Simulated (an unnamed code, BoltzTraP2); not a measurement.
# CdSe (Cadmoselite): band edges, effective masses and transport

Aim: where do the bands of CdSe (Cadmoselite) have their extrema, how heavy are electrons and holes, and what Seebeck coefficient follows?

Main program and level: unnamed code; DFT LDA, scalar-relativistic, plane waves, PAW; PAW set soft_1.

Report form: the programs' logs are mostly left out.

The database entry behind the starting cell differs from later determinations by our own check (inner coordinate of an old entry), so it need not match the best structure at ambient conditions.

### Step 1. The structure

The structure is hexagonal, space group P6_3mc (No. 186). The conventional cell has a = 4.300 Å, b = 4.300 Å, c = 7.020 Å, α = 90.00°, β = 90.00°, γ = 120.00°. Nearest to Cd lie 4 Se at 2.61 to 2.70 Å. Nearest to Se lie 4 Cd at 2.61 to 2.70 Å. Farther neighbours and most contacts between anions are not listed.

### Step 2. A first look on a coarse mesh

A cheap first run: it tells metal from semiconductor and sets the mesh and the occupations of what follows.

File input.yaml:

```yaml
crystal:
  lattice:
    - [4.3, 0.0, 0.0]
    - [-2.15, 3.723909, 0.0]
    - [0.0, 0.0, 7.02]
  atoms:
    - { symbol: Cd, position: [0.333333, 0.666667, 0.0] }
    - { symbol: Cd, position: [0.666667, 0.333333, 0.5] }
    - { symbol: Se, position: [0.333333, 0.666667, 0.385] }
    - { symbol: Se, position: [0.666667, 0.333333, 0.885] }
kpoints:
  mp_grid: { grid: [6, 6, 4] }
hamiltonian:
  xc: lda
  pseudopotentials: { kind: paw, paw: { folder: soft_1 }, xc_functional: pbe }
scf:
  occupations: { method: gaussian, width: 0.05 }
output:
  forces: true
  stress: true
  eigenvalues: true
```

Command:

```bash
$ dft run input.yaml --threads 4 --pin off --max-ram 9216MiB --backend cpu --events-out ev --progress --plain --runs-dir out
```

The job ended after 5.9 s (4 threads of Arm Neoverse V1, shared host; peak memory 0.4 GiB; 17 s of CPU time).

Numbers from this step:

| Quantity | Value |
| --- | --- |
| free energy | -27004.5514 eV |
| pressure | -1.794 GPa |
| energy per atom | -6751.1378 eV |
| volume per atom | 28.10 Å³/atom |
| VBM k | 0, 0, 0 |
| CBM k | 0, 0, 0 |
| gap on the ground-state mesh | 0.4288 eV |
| direct gap on the ground-state mesh | 0.4288 eV |

Force by atom:

| atom | x (eV/Å) | y (eV/Å) | z (eV/Å) | size |
| --- | --- | --- | --- | --- |
| Cd1 | 0.000 | 0.000 | 0.254 | 0.254 |
| Cd2 | 0.000 | 0.000 | 0.254 | 0.254 |
| Se3 | 0.000 | 0.000 | -0.254 | 0.254 |
| Se4 | 0.000 | 0.000 | -0.254 | 0.254 |

The cell starts stretched (-1.8 GPa), and the mesh shows a gap of 0.43 eV.

### Step 3. The cell as tabulated

The cell keeps its given size, so that the results do not carry the functional's error in volume. The ions relax in it.

input.yaml, the sections that differ from step 2:

```yaml
kpoints:
  mp_grid: { grid: [9, 9, 6] }
scf:
  occupations: { method: gaussian, width: 0.02 }
output:
  forces: true
  stress: true
  eigenvalues: true
  populations: true
  write_density: true
  write_potential: true
  elf: true
  volumetric_format: npy
relax:
  adjacent_minimum: "off"
  f_tol: 0.001
  max_steps: 60
# crystal, hamiltonian: as in step 2
```

Run time: 30 s. Hardware: 4 threads; peak memory 0.51 GiB; 1.8 min of CPU time.

Step by step:

| step | energy less that of the first step (eV) | largest force component (eV/Å) |
| --- | --- | --- |
| 1 | 0.0000 | 0.2534 |
| 2 | -0.0173 | 0.0174 |
| 3 | -0.0174 | 0.0014 |
| 4 | -0.0174 | 0.0000 |

The run keeps the 12 symmetry operations that it works with, so distortions that break them were not tested.

The atoms that moved most (Å):

| atom | dx | dy | dz | length |
| --- | --- | --- | --- | --- |
| Se4 | 0.000 | 0.000 | -0.033 | 0.033 |
| Cd1 | 0.000 | 0.000 | 0.033 | 0.033 |
| Cd2 | 0.000 | 0.000 | 0.033 | 0.033 |
| Se3 | 0.000 | 0.000 | -0.033 | 0.033 |

Final coordinates:

```cif
data_structure
_symmetry_space_group_name_H-M 'P 1'
_symmetry_Int_Tables_number 1
_cell_length_a 4.3000
_cell_length_b 4.3000
_cell_length_c 7.0200
_cell_angle_alpha 90.000
_cell_angle_beta 90.000
_cell_angle_gamma 120.000
_cell_volume 112.41
loop_
_atom_site_label
_atom_site_type_symbol
_atom_site_fract_x
_atom_site_fract_y
_atom_site_fract_z
_atom_site_occupancy
Cd1 Cd 0.33333 0.66667 0.00466 1
Cd2 Cd 0.66667 0.33333 0.50466 1
Se3 Se 0.33333 0.66667 0.38034 1
Se4 Se 0.66667 0.33333 0.88034 1
```

Numbers from this step:

```
free energy                         : -27004.5748 eV
pressure                            : -1.897 GPa
energy per atom                     : -6751.1437 eV
gap on the ground-state mesh        : 0.3892 eV
direct gap on the ground-state mesh : 0.3892 eV
```

Valence density in the ac plane at fractional y = 0.333, with atoms of Cd and Se within 0.2 Å of it. It is the smooth field of the valence electrons, not physical close to the nuclei.

Values in e/Å³, 22 rows by 14 columns, each cell a mean:
```
 0  0  0  0  0  0  0  1  2  3  2  1  1  0
 0  0  0  0  0  0  1  2  9 25 14  3  1  0
 0  0  0  0  0  0  1  2 16 46 26  4  1  0
 0  0  0  0  0  0  0  1  5 13  8  2  1  0
 0  0  0  0  0  0  0  1  1  2  1  1  0  0
 0  0  0  0  0  0  0  0  1  1  1  0  0  0
 0  0  0  0  0  0  0  0  0  0  0  0  0  0
 0  0  0  0  0  0  0  0  1  1  1  0  0  0
 0  0  0  0  0  0  0  1  3  4  3  1  0  0
 0  0  0  0  0  0  1  3  9 15 11  4  1  0
 0  0  0  0  0  0  1  5 14 23 18  7  1  0
 0  0  0  0  0  0  1  3 10 16 13  5  1  0
 0  0  0  0  0  0  0  1  4  6  5  2  0  0
 0  0  0  0  0  0  0  0  1  1  1  0  0  0
 0  0  0  0  0  0  0  0  0  0  0  0  0  0
 0  0  0  0  0  0  0  0  0  0  0  0  0  0
 0  0  0  0  0  0  0  0  0  0  0  0  0  0
 0  0  0  0  0  0  0  0  0  0  0  0  0  0
 0  0  0  0  0  0  0  0  0  0  0  0  0  0
 0  0  0  0  0  0  0  0  0  0  0  0  0  0
 0  0  0  0  0  0  0  0  0  0  0  0  0  0
 0  0  0  0  0  0  0  0  1  1  1  0  0  0
```
Columns run along a (4.3 Å), rows up along c (7.0 Å). Atoms in or near the plane, at fractional coordinates: Cd at (0.67, 0.50), Se at (0.67, 0.88).

Electrostatic potential energy in the ac plane at fractional y = 0.333, with atoms of Cd and Se within 0.2 Å of it. With pseudopotentials it is smooth inside the atoms' cores, unlike the true potential.

Ten even steps from '0' (-20 eV) to '9' (12 eV), each cell a mean:
```
88888874343368
99889863698348
99999853899447
99999863586358
99999985333479
99999998666799
99999998878899
99999987545789
99999973101368
99999851000047
99999840000037
99999851000047
99889873101268
98889986434689
99999998888899
99999999999999
99999999999999
99999999999999
99999999999999
99899999999999
98888999888999
88888987545789
```
Columns run along a (4.3 Å; values clipped at the 3rd and 97th percentile), rows up along c (7.0 Å). Atoms in or near the plane, at fractional coordinates: Cd at (0.67, 0.50), Se at (0.67, 0.88).

ELF in the ac plane at fractional y = 0.333, with atoms of Cd and Se within 0.2 Å of it. It is the smooth field of the valence electrons, not physical close to the nuclei.

Values, 22 rows by 14 columns, each cell a mean:
```
0.25 0.17 0.17 0.17 0.22 0.47 0.71 0.78 0.70 0.60 0.66 0.77 0.76 0.58
0.34 0.18 0.15 0.16 0.27 0.58 0.76 0.73 0.47 0.24 0.37 0.68 0.78 0.68
0.40 0.19 0.13 0.16 0.32 0.63 0.76 0.69 0.35 0.10 0.23 0.61 0.77 0.71
0.38 0.16 0.09 0.13 0.31 0.60 0.74 0.73 0.57 0.39 0.49 0.70 0.75 0.67
0.30 0.12 0.05 0.08 0.23 0.51 0.69 0.77 0.77 0.74 0.76 0.77 0.72 0.59
0.17 0.06 0.03 0.04 0.13 0.34 0.53 0.68 0.74 0.77 0.75 0.70 0.59 0.41
0.09 0.03 0.02 0.03 0.07 0.17 0.27 0.35 0.37 0.38 0.37 0.36 0.30 0.20
0.08 0.04 0.03 0.04 0.07 0.12 0.16 0.19 0.20 0.22 0.21 0.19 0.17 0.14
0.12 0.10 0.10 0.10 0.11 0.15 0.19 0.27 0.34 0.39 0.36 0.29 0.21 0.16
0.17 0.21 0.25 0.23 0.19 0.17 0.24 0.36 0.54 0.73 0.62 0.40 0.27 0.18
0.23 0.36 0.44 0.40 0.28 0.19 0.25 0.41 0.71 0.94 0.82 0.48 0.29 0.19
0.35 0.53 0.60 0.56 0.41 0.23 0.22 0.36 0.58 0.78 0.66 0.41 0.25 0.19
0.45 0.61 0.65 0.63 0.51 0.29 0.19 0.28 0.38 0.45 0.40 0.31 0.20 0.22
0.52 0.63 0.66 0.64 0.56 0.35 0.20 0.20 0.26 0.30 0.28 0.22 0.18 0.27
0.49 0.59 0.62 0.60 0.52 0.36 0.21 0.16 0.17 0.19 0.18 0.16 0.18 0.29
0.39 0.49 0.53 0.51 0.43 0.28 0.17 0.11 0.11 0.12 0.11 0.10 0.13 0.23
0.24 0.32 0.37 0.34 0.27 0.16 0.09 0.05 0.04 0.04 0.04 0.04 0.07 0.12
0.12 0.17 0.19 0.18 0.14 0.08 0.05 0.03 0.03 0.02 0.02 0.03 0.04 0.06
0.10 0.12 0.14 0.13 0.11 0.08 0.06 0.07 0.09 0.10 0.09 0.07 0.06 0.07
0.13 0.15 0.17 0.16 0.14 0.13 0.17 0.27 0.35 0.39 0.37 0.30 0.20 0.13
0.16 0.17 0.19 0.18 0.16 0.21 0.36 0.55 0.63 0.65 0.64 0.59 0.43 0.25
0.19 0.17 0.19 0.18 0.18 0.32 0.56 0.73 0.75 0.74 0.75 0.74 0.64 0.40
```
Columns run along a (4.3 Å), rows up along c (7.0 Å). Atoms in or near the plane, at fractional coordinates: Cd at (0.67, 0.50), Se at (0.67, 0.88).

### Step 4. Band mesh and path

A mesh of 18×18×8 points at fixed density shows where the extrema lie and feeds the interpolation.

File input.yaml:

```yaml
crystal:
  lattice:
    - [4.2999998636, 0.0, 0.0]
    - [-2.1499999318, 3.7239091181, 0.0]
    - [0.0, 0.0, 7.02]
  atoms:
    - { symbol: Cd, position: [0.3333333333, 0.6666666667, 0.0046570186] }
    - { symbol: Cd, position: [0.6666666667, 0.3333333333, 0.5046570186] }
    - { symbol: Se, position: [0.3333333333, 0.6666666667, 0.3803429814] }
    - { symbol: Se, position: [0.6666666667, 0.3333333333, 0.8803429814] }
kpoints:
  mp_grid: { grid: [9, 9, 6] }
  band_path:
    path:
      - [[0.0, 0.0, 0.0], [0.5, 0.0, 0.0], [0.33333333, 0.33333333, 0.0], [0.0, 0.0, 0.0], [0.0, 0.0, 0.5], [0.5, 0.0, 0.5], [0.33333333, 0.33333333, 0.5], [0.0, 0.0, 0.5]]
      - [[0.5, 0.0, 0.5], [0.5, 0.0, 0.0]]
      - [[0.33333333, 0.33333333, 0.5], [0.33333333, 0.33333333, 0.0]]
    npoints: 8
hamiltonian:
  xc: lda
  pseudopotentials: { kind: paw, paw: { folder: soft_1 }, xc_functional: pbe }
scf:
  occupations: { method: gaussian, width: 0.01 }
  n_extra_bands: 10
output:
  eigenvalues: true
  boltztrap: { nscf_kmesh: [18, 18, 8] }
checkpoint:
  read: start.run
  write: ck
  compress: false
  write_wavefunctions: false
  write_every: 100000
```

Run time: 35 s. Hardware: 4 threads; peak memory 0.72 GiB.

The electronic bands at the labelled points (eV, zero at the Fermi level of the run; v1 is the highest filled band, c1 the lowest empty one):

| point | v4 | v3 | v2 | v1 | c1 | c2 | c3 | c4 |
| --- | --- | --- | --- | --- | --- | --- | --- | --- |
| Γ | -0.97 | -0.25 | -0.20 | -0.20 | 0.20 | 1.80 | 5.54 | 5.54 |
| halfway | -2.40 | -1.58 | -0.73 | -0.59 | 2.20 | 3.11 | 4.78 | 5.56 |
| M | -2.91 | -2.08 | -1.57 | -0.97 | 2.83 | 2.96 | 4.41 | 5.75 |
| halfway | -2.94 | -2.42 | -1.70 | -1.48 | 3.56 | 3.91 | 4.17 | 5.74 |
| K | -3.31 | -2.12 | -2.12 | -1.91 | 3.85 | 4.44 | 4.44 | 6.62 |
| halfway | -2.73 | -1.93 | -0.91 | -0.85 | 2.65 | 3.76 | 4.72 | 5.04 |
| Γ | -0.97 | -0.25 | -0.20 | -0.20 | 0.20 | 1.80 | 5.54 | 5.54 |
| halfway | -0.87 | -0.87 | -0.32 | -0.32 | 1.32 | 1.89 | 5.37 | 5.63 |
| A | -0.60 | -0.60 | -0.60 | -0.60 | 1.97 | 1.97 | 5.47 | 5.47 |
| halfway | -1.61 | -1.61 | -1.12 | -1.12 | 2.98 | 2.98 | 4.64 | 4.64 |
| L | -1.59 | -1.59 | -1.57 | -1.57 | 2.54 | 2.54 | 4.52 | 4.52 |
| halfway | -2.23 | -2.23 | -1.40 | -1.40 | 3.07 | 3.07 | 4.95 | 4.95 |
| H | -2.69 | -2.69 | -1.34 | -1.34 | 3.39 | 3.39 | 5.43 | 5.43 |
| halfway | -1.61 | -1.61 | -1.45 | -1.45 | 3.34 | 3.34 | 4.63 | 4.63 |
| A | -0.60 | -0.60 | -0.60 | -0.60 | 1.97 | 1.97 | 5.47 | 5.47 |
| jump to L | -1.59 | -1.59 | -1.57 | -1.57 | 2.54 | 2.54 | 4.52 | 4.52 |
| halfway | -2.43 | -1.94 | -1.36 | -1.15 | 2.39 | 2.98 | 4.84 | 4.86 |
| M | -2.91 | -2.08 | -1.57 | -0.97 | 2.83 | 2.96 | 4.41 | 5.75 |
| jump to H | -2.69 | -2.69 | -1.34 | -1.34 | 3.39 | 3.39 | 5.43 | 5.43 |
| halfway | -3.14 | -2.16 | -1.73 | -1.73 | 3.94 | 3.94 | 4.32 | 6.08 |
| K | -3.31 | -2.12 | -2.12 | -1.91 | 3.85 | 4.44 | 4.44 | 6.62 |

The path shows a direct gap of 0.39 eV (valence top at Γ, conduction bottom at Γ).

### Step 5. Curvature at the band edges

The curvature is taken from levels at small steps around each extremum, in 13 directions and at two step lengths.

input.yaml, the sections that differ from step 4:

```yaml
kpoints:
  mp_grid: { grid: [9, 9, 6] }
output:
  eigenvalues: true
  eigenstates:
    kpoints:
      - [0.0, 0.0, 0.0]
      - [0.00547493, -0.002737465, 0.0]
      - [0.0, 0.004741428, 0.0]
      - [0.0, 0.0, 0.008938142]
      - [0.00387136, 0.001417016, 0.0]
      - [0.00387136, -0.005288376, 0.0]
      - [0.00387136, -0.00193568, 0.006320221]
      - [0.00387136, -0.00193568, -0.006320221]
      [... 98 more points cut here ...]
# crystal, hamiltonian, scf, checkpoint: as in step 4
```

Run time: 19 s. Hardware: 4 threads; peak memory 0.56 GiB.

This step gave:

| Property | Result |
| --- | --- |
| gap | 0.3892 eV |
| least direct gap at the extrema | 0.3892 eV |

Principal masses from central differences at 0.008 and 0.03 1/Å; none where several bands meet, where no mass tensor could be fitted or where the gap at the point is too small for a parabola. Band extrema:

| band | point | k1 | k2 | k3 | valleys in the zone | degeneracy | E - E_VBM (eV) | direct gap there (eV) | m1 (m_e) | m2 (m_e) | m3 (m_e) | DOS mass of one valley (m_e) | conductivity mass (m_e) | non-parabolicity (1/eV) |
| --- | --- | --- | --- | --- | --- | --- | --- | --- | --- | --- | --- | --- | --- | --- |
| conduction | Γ | 0 | 0 | 0 | 1 | 1 | 0.3892 | 0.3892 | 0.0409 | 0.0409 | 0.0411 | 0.041 | 0.041 | 2.2 |
| valence | Γ | 0 | 0 | 0 | 1 | 2 | 0 | 0.3892 | - | - | - | - | - | - |

Cartesian directions of the cell. Directional masses, by row:

| band | point | branch from the edge | offset from the edge (eV) | m along 100 (m_e) | m along 010 (m_e) | m along 001 (m_e) | m along 110 (m_e) | m along 101 (m_e) | m along 011 (m_e) | m along 111 (m_e) |
| --- | --- | --- | --- | --- | --- | --- | --- | --- | --- | --- |
| conduction | Γ | 1 | 0 | 0.0409 | 0.0409 | 0.0411 | 0.0409 | 0.041 | 0.041 | 0.041 |
| valence | Γ | 1 | 0 | 1.41 | 1.42 | 1.44 | 1.42 | 1.43 | 1.43 | 1.42 |
| valence | Γ | 2 | 0 | 0.0437 | 0.0437 | 1.44 | 0.0437 | 0.0884 | 0.0884 | 0.0664 |
| valence | Γ | 3 | 0.0554 | 0.398 | 0.398 | 0.0402 | 0.398 | 0.0706 | 0.0706 | 0.096 |

The band alignment (eV, zero at the valence-band maximum):

|  | energy (eV) |
| --- | --- |
| conduction Γ | 0.39 |
| valence Γ | 0.00 |
| valence Γ | 0.00 |
| valence Γ | -0.06 |

The refined gap is 0.389 eV, within a few meV of the value on the ground-state mesh.

(Part 1 of 2 ends here.)

[Launcher and loader lines and one remark on files are left out of these logs.]

[Logs are printed without paths, hosts, clocks, repeated set-up lines and the standing remarks that a program may print on its own settings, such as how far it seeks lower states.]

[Hosts, paths, dates, database ids (printed as entryN), source tags and the programs' standing remarks are cut or masked in the printed files.]
